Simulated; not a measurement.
Rows from a G0W0 calculation on ZrSe2 (P-3m1) (G0W0 on PBE, plane waves, PAW; PAW set soft_1; 6×6×4 mesh, 79 empty bands, screening to 60 eV, PAW set soft_1 files), in eV. Spin-orbit coupling is left out.

```tsv
row	Σx	Σc	Vxc	Z
A	-17.51	1.69	-15.78	0.75
B	-17.52	2.16	-15.21	0.73
C	-17.43	1.75	-15.63	0.74
D	-11.06	-5.93	-17.74	0.68
E	-9.92	-4.01	-14.43	0.74
F	-10.58	-4.74	-15.97	0.72
```

Question: Which rows are filled states and which are empty ones, and how can one tell?

Filled: A, B and C. Empty: D, E and F. The sign of Σc tells: for a filled state bare exchange, which holds its interaction with itself, lies below Vxc (Σx − Vxc is -1.7 eV or lower here) and screening gives part back as a positive Σc. For an empty state Σx lies above Vxc (+4.5 eV or more) and the Coulomb hole leaves Σc negative.

The run (G0W0, PBE, ZrSe2, 3 atoms, k-mesh 6×6×4, cutoff 420 eV, 79 empty bands, screening cutoff 60 eV, contour deformation) took 22 s on 1 × NVIDIA H100 80GB HBM3 (shared by up to 6 runs) with 3 threads of AMD EPYC 7R13 (Zen 3), shared host.

[Paths, hosts, dates, memory and timing lines, banners, echoed tables and standing remarks are left out of the program output.]

[Logs are printed without paths, hosts, clocks, repeated set-up lines and the standing remarks that a program may print on its own settings, such as how far it seeks lower states.]

[Runs of the session that timed out or met a known fault of the program may be left out.]

[Cells called generated may have been cut or substituted from an entry of the Crystallography Open Database or the Materials Project.]

[Hosts, paths, dates, database ids (printed as entryN), source tags and the programs' standing remarks are cut or masked in the printed files.]
